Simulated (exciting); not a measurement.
Consider CaS (Oldhamite), space group Fm-3m.

```xyz
2
Lattice="0.0000 2.8430 2.8430 2.8430 0.0000 2.8430 2.8430 2.8430 0.0000" Properties=species:S:1:pos:R:3 pbc="T T T"
Ca    0.0000    0.0000    0.0000
S     2.8430    2.8430    2.8430
```

Absorber: atom 2, with 6 Ca at 2.84 Å (octahedral, site symmetry m-3m). Method: exciting, all-electron LAPW+lo, LDA, exchange and screened direct term (singlet BSE), 3×3×3 shifted k points, 23 conduction bands, |G+q| up to 3 bohr⁻¹ (2.5 in the exchange term), full RPA screening with nempty = 45, Lorentzian half width 0.45 eV.

The database entry behind the starting cell differs from later determinations by our own check (0.1 to 0.3 % short, probably kX units), so it need not match the best structure at ambient conditions.

**Question.** What does the S L₂,₃ spectrum look like, and is there a bound core exciton?

Bound core exciton? Undecided on this mesh: the first bright state (over 5 % of the brightest) lies at -0.48 eV from the Kohn–Sham onset and at -0.71 eV from the lowest bare transition of its own mesh. Maxima (height): 2.1 eV (0.53), 7.3 eV (0.70), 9.9 eV (0.97), 11.2 eV (1.00), 14.0 eV (0.83), 15.4 eV (0.92) and 20.1 eV (0.80).

Energy from the Kohn–Sham onset, core level to the lowest empty state found on the meshes used; Im ε in relative units:

| E (eV) | Im ε |
| --- | --- |
| -2.5 | 0.03 |
| -2.0 | 0.03 |
| -1.5 | 0.04 |
| -1.0 | 0.06 |
| -0.5 | 0.10 |
| 0.0 | 0.17 |
| 0.5 | 0.25 |
| 1.0 | 0.40 |
| 1.5 | 0.45 |
| 2.0 | 0.52 |
| 2.5 | 0.51 |
| 3.0 | 0.45 |
| 3.5 | 0.38 |
| 4.0 | 0.34 |
| 4.5 | 0.32 |
| 5.0 | 0.32 |
| 5.5 | 0.37 |
| 6.0 | 0.47 |
| 6.5 | 0.57 |
| 7.0 | 0.69 |
| 7.5 | 0.70 |
| 8.0 | 0.68 |
| 8.5 | 0.68 |
| 9.0 | 0.73 |
| 9.5 | 0.90 |
| 10.0 | 0.97 |
| 10.5 | 0.94 |
| 11.0 | 0.96 |
| 11.5 | 0.97 |
| 12.0 | 0.83 |
| 12.5 | 0.79 |
| 13.0 | 0.71 |
| 13.5 | 0.74 |
| 14.0 | 0.82 |
| 14.5 | 0.77 |
| 15.0 | 0.84 |
| 15.5 | 0.92 |
| 16.0 | 0.77 |
| 16.5 | 0.67 |
| 17.0 | 0.64 |
| 17.5 | 0.58 |
| 18.0 | 0.52 |
| 18.5 | 0.58 |
| 19.0 | 0.64 |
| 19.5 | 0.70 |
| 20.0 | 0.80 |
| 20.5 | 0.75 |
| 21.0 | 0.70 |
| 21.5 | 0.68 |

A mesh of 27 points doesn't converge binding energies, and fine structure above the first lines is partly noise of the mesh. The kernel cutoff is low for a compact core orbital, so the effect of exchange is a lower bound. The zero comes from the unshifted 4×4×4 ground-state mesh; it is exact only where the band minimum lies on that mesh. The conduction states carry no spin here, so the exchange coupling to the spinor core hole is only partly held. The Kohn–Sham onset, 150 eV, is no photon energy (tabulated edge of the element: 162.5 eV): the scale needs a rigid shift. No quasiparticle correction widens the gap or stretches the bands. Vibrations and energy-dependent lifetimes are left out. The structure is a published determination, not relaxed.

Measured cost of this study's runs, whether or not they are used above (exciting, LDA, LAPW, CaS, 2 atoms), all on 2 MPI ranks of Arm Neoverse V1, shared host:

| run | k-mesh | empty bands | runs | wall time |
| --- | --- | --- | --- | --- |
| SCF | 4×4×4 | – | 2 | 10 to 12 s each |
| core-level BSE | 3×3×3 | 23 | 1 | 8.2 min |

Each time is that of one step. Some steps read the files of earlier runs, which need not all be listed here.

[Banner, clock and machine lines of the logs are left out without a mark of their own.]

[Logs are printed without paths, hosts, clocks, repeated set-up lines and the standing remarks that a program may print on its own settings, such as how far it seeks lower states.]

[Hosts, paths, dates, database ids (printed as entryN), source tags and the programs' standing remarks are cut or masked in the printed files.]
